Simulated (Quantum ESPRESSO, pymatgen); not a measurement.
# HfMo2: is the PBEsol cell converged?

The experiment: a structure determination of HfMo2 (Metallofizika (Akad. Nauk Ukraiskoi SSR, Inst. Metallofiziki) 46 84 1973; from the Crystallography Open Database) gives coordinates of symmetry Fd-3m and, in the standard setting, a = 7.5500 Å; the temperature isn't stated. Of 3 other database entries left by a screen for date, conditions and known doubts (one for each paper, copies merged, outliers from papers on other subjects dropped), 2 agree within 0.3 % on the edges; their volumes differ by -0.2 to +1.1 %. The edges are given to two decimals, so volume errors under about 0.2 % aren't resolved. The calculations give a static lattice, without the thermal and zero-point expansion that the measured cell holds, so a cell somewhat smaller than measured can be the better one. Before PBEsol is judged against this, how far do numerical settings move its result?

Program: Quantum ESPRESSO 7.5. Level of theory: plane-wave DFT, scalar-relativistic, without spin-orbit coupling; levels PBEsol, program as each step says. Results are calculated unless marked as measured.

### Step 1. Set-up

Symmetry: Fd-3m, No. 227, cubic system. Conventional cell: a = 7.550 Å, b = 7.550 Å, c = 7.550 Å, α = 90.00°, β = 90.00°, γ = 90.00°. Hf has 12 Mo at 3.13 Å and 4 Hf at 3.27 Å nearest. Mo has 6 Mo at 2.67 Å and 6 Hf at 3.13 Å nearest. Farther neighbours are not listed.

### Step 2. PBEsol, the base run (Quantum ESPRESSO, GBRV 1.5 ultrasoft)

The work starts with PBEsol at the base settings of this series. The cutoff is 544 eV.

File pw.in:

```
&control
  calculation = 'vc-relax'
  pseudo_dir = './'
  outdir = './tmp'
  disk_io = 'none'
  tstress = .true.
  tprnfor = .true.
  forc_conv_thr = 3.89e-04
  etot_conv_thr = 1.0e-4
  nstep = 60
/
&system
  ibrav = 0
  nat = 6
  ntyp = 2
  ecutwfc = 40
  ecutrho = 240
  occupations = 'smearing'
  smearing = 'fd'
  degauss = 0.00367
/
&electrons
  conv_thr = 3.0e-08
  mixing_beta = 0.4
  electron_maxstep = 120
/
&ions
/
&cell
  press_conv_thr = 0.15
/
ATOMIC_SPECIES
  Hf 178.490 hf_pbesol_v1.uspp.F.UPF
  Mo 95.950 mo_pbesol_v1.uspp.F.UPF
CELL_PARAMETERS angstrom
  0.00000000 3.77500000 3.77500000
  3.77500000 0.00000000 3.77500000
  3.77500000 3.77500000 0.00000000
ATOMIC_POSITIONS crystal
  Hf 0.00000000 0.00000000 0.00000000
  Hf 0.25000000 0.25000000 0.25000000
  Mo 0.62500000 0.62500000 0.62500000
  Mo 0.12500000 0.62500000 0.62500000
  Mo 0.62500000 0.62500000 0.12500000
  Mo 0.62500000 0.12500000 0.62500000
K_POINTS automatic
  8 8 8 0 0 0
```

Started as:

```sh
$ OMP_NUM_THREADS=1 mpirun -n 4 pw.x -nk 4 -in pw.in > pw.x.log
```

The log of the run:

```text
Program PWSCF v.7.5 starts

     This program is part of the open-source Quantum ESPRESSO suite
     for quantum simulation of materials; please cite
         "P. Giannozzi et al., J. Phys.:Condens. Matter 21 395502 (2009);
         "P. Giannozzi et al., J. Phys.:Condens. Matter 29 465901 (2017);
         "P. Giannozzi et al., J. Chem. Phys. 152 154105 (2020);
          URL
     in publications or presentations arising from this work. More details at

     Parallel version (MPI & OpenMP), running on       4 processor cores
     Number of MPI processes:                 4
     Threads/MPI process:                     1

     MPI processes distributed on     1 nodes
     53930 MiB available memory on the printing compute node when the environment starts

     Current dimensions of program PWSCF are:
     Max number of different atomic species (ntypx) = 10
     Max number of k-points (npk) =  40000
     Max angular momentum in pseudopotentials (lmaxx) =  4
     Message from routine setup:
     using ibrav=0 with symmetry is DISCOURAGED, use correct ibrav instead

     K-points division:     npool     =       4
     Subspace diagonalization in iterative solution of the eigenvalue problem:
     a serial algorithm will be used

     G-vector sticks info
     --------------------
     sticks:   dense  smooth     PW     G-vecs:    dense   smooth      PW
     Sum        1675    1135    337                45671    24933    4015

     Using Slab Decomposition

     bravais-lattice index     =            0
     lattice parameter (alat)  =      10.0886  a.u.
     unit-cell volume          =     726.0683 (a.u.)^3
     number of atoms/cell      =            6
     number of atomic types    =            2
     number of electrons       =        80.00
     number of Kohn-Sham states=           48
     kinetic-energy cutoff     =      40.0000  Ry
     charge density cutoff     =     240.0000  Ry
     scf convergence threshold =      3.0E-08
     mixing beta               =       0.4000
     number of iterations used =            8  plain     mixing
     energy convergence thresh.=      1.0E-04
     force convergence thresh. =      3.9E-04
     press convergence thresh. =      1.5E-01
     Exchange-correlation= SLA  PW   PSX  PSC
                           (   1   4  10   8   0   0   0)
     nstep                     =           60

     celldm(1)=  10.088598  celldm(2)=   0.000000  celldm(3)=   0.000000
     celldm(4)=   0.000000  celldm(5)=   0.000000  celldm(6)=   0.000000

     crystal axes: (cart. coord. in units of alat)
               a(1) = (   0.000000   0.707107   0.707107 )
               a(2) = (   0.707107   0.000000   0.707107 )
               a(3) = (   0.707107   0.707107   0.000000 )

     reciprocal axes: (cart. coord. in units 2 pi/alat)
               b(1) = ( -0.707107  0.707107  0.707107 )
               b(2) = (  0.707107 -0.707107  0.707107 )
               b(3) = (  0.707107  0.707107 -0.707107 )

     PseudoPot. # 1 for Hf read from file:
     ./hf_pbesol_v1.uspp.F.UPF
     Pseudo is Ultrasoft + core correction, Zval = 12.0
     Generated by new atomic code, or converted to UPF format
     Using radial grid of  921 points,  8 beta functions with:
                l(1) =   0
                l(2) =   0
                l(3) =   0
                l(4) =   1
                l(5) =   1
                l(6) =   2
                l(7) =   2
                l(8) =   3
     Q(r) pseudized with  6 coefficients,  rinner =    1.200   1.200   1.200
                                                       1.200   1.200   1.200
                                                       1.200

     PseudoPot. # 2 for Mo read from file:
     ./mo_pbesol_v1.uspp.F.UPF
     Pseudo is Ultrasoft + core correction, Zval = 14.0
     Generated by new atomic code, or converted to UPF format
     Using radial grid of  889 points,  6 beta functions with:
                l(1) =   0
                l(2) =   0
[...]
Q(r) pseudized with  6 coefficients,  rinner =    1.000   1.000   1.000
                                                       1.000   1.000

     atomic species   valence    mass     pseudopotential
     Hf               12.00   178.49000     Hf( 1.00)
     Mo               14.00    95.95000     Mo( 1.00)

     48 Sym. Ops., with inversion, found (24 have fractional translation)

   Cartesian axes

     site n.     atom                  positions (alat units)
         1        Hf     tau(   1) = (   0.0000000   0.0000000   0.0000000  )
         2        Hf     tau(   2) = (   0.3535534   0.3535534   0.3535534  )
         3        Mo     tau(   3) = (   0.8838835   0.8838835   0.8838835  )
         4        Mo     tau(   4) = (   0.8838835   0.5303301   0.5303301  )
         5        Mo     tau(   5) = (   0.5303301   0.5303301   0.8838835  )
         6        Mo     tau(   6) = (   0.5303301   0.8838835   0.5303301  )

     number of k points=    29  Fermi-Dirac smearing, width (Ry)=  0.0037
     [... k-point list left out ...]

     Dense  grid:    45671 G-vectors     FFT dimensions: (  60,  60,  60)

     Smooth grid:    24933 G-vectors     FFT dimensions: (  48,  48,  48)

     Estimated max dynamical RAM per process >     144.13 MB

[...]
b(3) = (  0.713179  0.713179 -0.713179 )

     PseudoPot. # 1 for Hf read from file:
     ./hf_pbesol_v1.uspp.F.UPF
     Pseudo is Ultrasoft + core correction, Zval = 12.0
     Generated by new atomic code, or converted to UPF format
     Using radial grid of  921 points,  8 beta functions with:
[...]
Q(r) pseudized with  6 coefficients,  rinner =    1.200   1.200   1.200
                                                       1.200   1.200   1.200
                                                       1.200

     PseudoPot. # 2 for Mo read from file:
     ./mo_pbesol_v1.uspp.F.UPF
     Pseudo is Ultrasoft + core correction, Zval = 14.0
     Generated by new atomic code, or converted to UPF format
     Using radial grid of  889 points,  6 beta functions with:
[...]
l(2) =   0
                l(3) =   1
                l(4) =   1
                l(5) =   2
                l(6) =   2
     Q(r) pseudized with  6 coefficients,  rinner =    1.000   1.000   1.000
                                                       1.000   1.000

     atomic species   valence    mass     pseudopotential
     Hf               12.00   178.49000     Hf( 1.00)
     Mo               14.00    95.95000     Mo( 1.00)

     48 Sym. Ops., with inversion, found (24 have fractional translation)

   Cartesian axes

     site n.     atom                  positions (alat units)
         1        Hf     tau(   1) = (   0.0000000  -0.0000000   0.0000000  )
         2        Hf     tau(   2) = (   0.3505432   0.3505432   0.3505432  )
         3        Mo     tau(   3) = (   0.8763579   0.8763579   0.8763579  )
         4        Mo     tau(   4) = (   0.8763579   0.5258148   0.5258148  )
         5        Mo     tau(   5) = (   0.5258148   0.5258148   0.8763579  )
         6        Mo     tau(   6) = (   0.5258148   0.8763579   0.5258148  )

     number of k points=    29  Fermi-Dirac smearing, width (Ry)=  0.0037
     [... k-point list left out ...]

     Dense  grid:    44399 G-vectors     FFT dimensions: (  60,  60,  60)

     Smooth grid:    24213 G-vectors     FFT dimensions: (  48,  48,  48)

     Estimated max dynamical RAM per process >     141.62 MB

     Estimated total dynamical RAM >     533.98 MB

     Check: negative core charge=   -0.000012

     Initial potential from superposition of free atoms

     starting charge      75.9961, renormalised to      80.0000

[...]
Starting wfcs are   78 randomized atomic wfcs

[...]
per-process dynamical memory:    92.0 Mb

     Self-consistent Calculation

[...]
total energy              =    -874.50042145 Ry
[...]
iteration # 10     ecut=    40.00 Ry     beta= 0.40
     Davidson diagonalization with overlap
     ethr =  1.13E-07,  avg # of iterations =  2.0

[...]
total cpu time spent up to now is      225.9 secs

     total energy              =    -874.50042748 Ry
     estimated scf accuracy    <       0.00000960 Ry

     iteration # 11     ecut=    40.00 Ry     beta= 0.40
     Davidson diagonalization with overlap
     ethr =  1.20E-08,  avg # of iterations =  3.8

[...]
total cpu time spent up to now is      229.2 secs

     total energy              =    -874.50042817 Ry
     estimated scf accuracy    <       0.00000194 Ry

     iteration # 12     ecut=    40.00 Ry     beta= 0.40
     Davidson diagonalization with overlap
     ethr =  2.42E-09,  avg # of iterations =  3.7

     negative rho (up, down):  2.211E-01 0.000E+00

     total cpu time spent up to now is      232.6 secs

     total energy              =    -874.50042852 Ry
     estimated scf accuracy    <       0.00000001 Ry

     iteration # 13     ecut=    40.00 Ry     beta= 0.40
     Davidson diagonalization with overlap
     ethr =  1.85E-11,  avg # of iterations =  5.7

     negative rho (up, down):  2.211E-01 0.000E+00

     total cpu time spent up to now is      236.9 secs

     total energy              =    -874.50042855 Ry
     estimated scf accuracy    <       0.00000001 Ry

     iteration # 14     ecut=    40.00 Ry     beta= 0.40
     Davidson diagonalization with overlap
     ethr =  1.31E-11,  avg # of iterations =  2.7

     negative rho (up, down):  2.210E-01 0.000E+00

     total cpu time spent up to now is      240.0 secs

     End of self-consistent calculation
     [... eigenvalues left out ...]
     the Fermi energy is    18.5406 ev

!    total energy              =    -874.50042855 Ry
     estimated scf accuracy    <          1.9E-11 Ry
     smearing contrib. (-TS)   =      -0.00116270 Ry
     internal energy E=F+TS    =    -874.49926585 Ry

     The total energy is F=E-TS. E is the sum of the following terms:
     one-electron contribution =    -140.59462225 Ry
     hartree contribution      =     112.75167096 Ry
     xc contribution           =    -227.57680735 Ry
     ewald contribution        =    -619.07950720 Ry

     convergence has been achieved in  14 iterations

     negative rho (up, down):  2.210E-01 0.000E+00

     Forces acting on atoms (cartesian axes, Ry/au):

[...]
atom    2 type  1   force =     0.00000000    0.00000000   -0.00000000
     atom    3 type  2   force =    -0.00000000   -0.00000000    0.00000000
     atom    4 type  2   force =    -0.00000000   -0.00000000   -0.00000000
     atom    5 type  2   force =    -0.00000000    0.00000000   -0.00000000
     atom    6 type  2   force =    -0.00000000   -0.00000000    0.00000000

     Total force =     0.000000     Total SCF correction =     0.000000

     Computing stress (Cartesian axis) and pressure

     negative rho (up, down):  2.210E-01 0.000E+00
          total   stress  (Ry/bohr**3)                   (kbar)     P=        0.17
   0.00000118  -0.00000000  -0.00000000            0.17       -0.00       -0.00
  -0.00000000   0.00000118  -0.00000000           -0.00        0.17       -0.00
  -0.00000000  -0.00000000   0.00000118           -0.00       -0.00        0.17

     Message from routine punch:
     Nothing written, as per user request (disk_io='none')

     [... timings left out ...]
=------------------------------------------------------------------------------=
   JOB DONE.
=------------------------------------------------------------------------------=
```

Wall time 4 min (4 MPI ranks of Arm Neoverse V1, shared host); peak memory 0.8 GiB.

The steps of the relaxation:

```tsv
step	energy less that of the first step (eV)	largest force (eV/Å)	volume (Å³)
1	0.0000	0.0000	107.59
2	-0.0450	0.0000	104.78
3	-0.0451	0.0000	104.85
4	-0.0451	0.0000	104.88
5	-0.0451	0.0000	104.87
6	-0.0393	0.0000	104.87
```

```tsv
conventional cell, symmetrised	before	after	change
a (Å)	7.550	7.486	-0.9 %
b (Å)	7.550	7.486	-0.9 %
c (Å)	7.550	7.486	-0.9 %
volume (Å³/atom)	17.93	17.48	-2.5 %
```

Final coordinates:

```
CELL_PARAMETERS angstrom
0.00000 3.74286 3.74286
3.74286 0.00000 3.74286
3.74286 3.74286 0.00000
ATOMIC_POSITIONS crystal
Hf 0.00000 0.00000 0.00000
Hf 0.25000 0.25000 0.25000
Mo 0.62500 0.62500 0.62500
Mo 0.12500 0.62500 0.62500
Mo 0.62500 0.62500 0.12500
Mo 0.62500 0.12500 0.62500
```

Quantum ESPRESSO ends a cell relaxation with one calculation on a basis chosen anew, whose energy isn't comparable with those of the walk. The program keeps the symmetry of the start, so no distortion to lower symmetry was tested.

Conventional cell: a = 7.4857 Å (-0.85 %); volume 17.478 Å³ an atom.

PBEsol: volume error -2.5 %.

### Step 3. PBEsol, cutoff 735 eV

This run takes the base input with another plane-wave cutoff, for wavefunctions and density alike. Stress converges more slowly with the basis than energy does, so cells feel a low cutoff first.

pw.in: that of step 2 with these lines changed.

```diff
@@ -15,4 +15,4 @@
   ntyp = 2
-  ecutwfc = 40
-  ecutrho = 240
+  ecutwfc = 54
+  ecutrho = 324
   occupations = 'smearing'
```

The log of the run:

```text
[banner, memory and clock lines left out]
Program PWSCF v.7.5 starts

          URL

     Message from routine setup:
     using ibrav=0 with symmetry is DISCOURAGED, use correct ibrav instead

     G-vector sticks info

     bravais-lattice index     =            0
     lattice parameter (alat)  =      10.0886  a.u.
     unit-cell volume          =     726.0683 (a.u.)^3
     number of atoms/cell      =            6
[...]
Computing stress (Cartesian axis) and pressure

     negative rho (up, down):  2.227E-01 0.000E+00
          total   stress  (Ry/bohr**3)                   (kbar)     P=       -0.24
[...]
-0.00000000  -0.00000160   0.00000000           -0.00       -0.24        0.00
  -0.00000000   0.00000000  -0.00000160           -0.00        0.00       -0.24

     Message from routine punch:
     Nothing written, as per user request (disk_io='none')

     [... timings left out ...]
[key lines of the parts left out:]
!    total energy              =    -874.50724514 Ry
the Fermi energy is    18.5043 ev
convergence has been achieved in  14 iterations
```

Run time: 4.9 min. Hardware: 4 MPI ranks; peak memory 0.91 GiB.

Conventional cell: a = 7.4898 Å (-0.80 %); volume 17.506 Å³ an atom.

PBEsol, cutoff 735 eV: volume error -2.4 %, against -2.5 % for PBEsol; the edges move by 0.05 % at most.

### Step 4. PBEsol, k-mesh 6×6×6

This run takes the base input with another k-mesh, to see whether the cell has converged in Brillouin-zone sampling.

pw.in: that of step 3 with these lines changed.

```diff
@@ -15,4 +15,4 @@
   ntyp = 2
-  ecutwfc = 54
-  ecutrho = 324
+  ecutwfc = 40
+  ecutrho = 240
   occupations = 'smearing'
@@ -46,2 +46,2 @@
 K_POINTS automatic
-  8 8 8 0 0 0
+  6 6 6 0 0 0
```

The log of the run:

```text
[banner, memory and clock lines left out]
Program PWSCF v.7.5 starts

          URL

     Message from routine setup:
     using ibrav=0 with symmetry is DISCOURAGED, use correct ibrav instead

     G-vector sticks info

     bravais-lattice index     =            0
     lattice parameter (alat)  =      10.0886  a.u.
     unit-cell volume          =     726.0683 (a.u.)^3
     number of atoms/cell      =            6
[...]
Computing stress (Cartesian axis) and pressure

     negative rho (up, down):  2.210E-01 0.000E+00
          total   stress  (Ry/bohr**3)                   (kbar)     P=        0.11
[...]
0.00000000   0.00000075  -0.00000000            0.00        0.11       -0.00
  -0.00000000  -0.00000000   0.00000075           -0.00       -0.00        0.11

     Message from routine punch:
     Nothing written, as per user request (disk_io='none')

     [... timings left out ...]
[key lines of the parts left out:]
!    total energy              =    -874.50000285 Ry
the Fermi energy is    18.5293 ev
convergence has been achieved in  16 iterations
```

It took 2.2 min on 4 MPI ranks; peak memory 0.76 GiB; 8.8 min of CPU time.

Conventional cell: a = 7.4854 Å (-0.86 %); volume 17.476 Å³ an atom.

PBEsol, k-mesh 6×6×6: volume error -2.5 %, against -2.5 % for PBEsol; the edges move by 0.00 % at most.

### Step 5. PBEsol, cutoff 408 eV

This run takes the base input with another plane-wave cutoff, for wavefunctions and density alike. Stress converges more slowly with the basis than energy does, so cells feel a low cutoff first.

pw.in: that of step 4 with these lines changed.

```diff
@@ -15,4 +15,4 @@
   ntyp = 2
-  ecutwfc = 40
-  ecutrho = 240
+  ecutwfc = 30
+  ecutrho = 180
   occupations = 'smearing'
@@ -46,2 +46,2 @@
 K_POINTS automatic
-  6 6 6 0 0 0
+  8 8 8 0 0 0
```

The log of the run:

```text
[banner, memory and clock lines left out]
Program PWSCF v.7.5 starts

          URL

     Message from routine setup:
     using ibrav=0 with symmetry is DISCOURAGED, use correct ibrav instead

     G-vector sticks info

     bravais-lattice index     =            0
     lattice parameter (alat)  =      10.0886  a.u.
     unit-cell volume          =     726.0683 (a.u.)^3
     number of atoms/cell      =            6
[...]
Computing stress (Cartesian axis) and pressure

     negative rho (up, down):  2.256E-01 0.000E+00
          total   stress  (Ry/bohr**3)                   (kbar)     P=       -2.12
[...]
0.00000000  -0.00001439   0.00000000            0.00       -2.12        0.00
   0.00000000   0.00000000  -0.00001439            0.00        0.00       -2.12

     Message from routine punch:
     Nothing written, as per user request (disk_io='none')

     [... timings left out ...]
[key lines of the parts left out:]
!    total energy              =    -874.48360474 Ry
the Fermi energy is    18.6601 ev
convergence has been achieved in  14 iterations
```

The job ended after 2.1 min (4 MPI ranks; peak memory 0.59 GiB; 8.5 min of CPU time).

Conventional cell: a = 7.4724 Å (-1.03 %); volume 17.385 Å³ an atom.

PBEsol, cutoff 408 eV: volume error -3.1 %, against -2.5 % for PBEsol; the edges move by 0.18 % at most.

[end of part 1 of 2]

[Logs are printed without paths, hosts, clocks, repeated set-up lines and the standing remarks that a program may print on its own settings, such as how far it seeks lower states.]

[Hosts, paths, dates, database ids (printed as entryN), source tags and the programs' standing remarks are cut or masked in the printed files.]

[Quantum ESPRESSO's closing line is left out.]
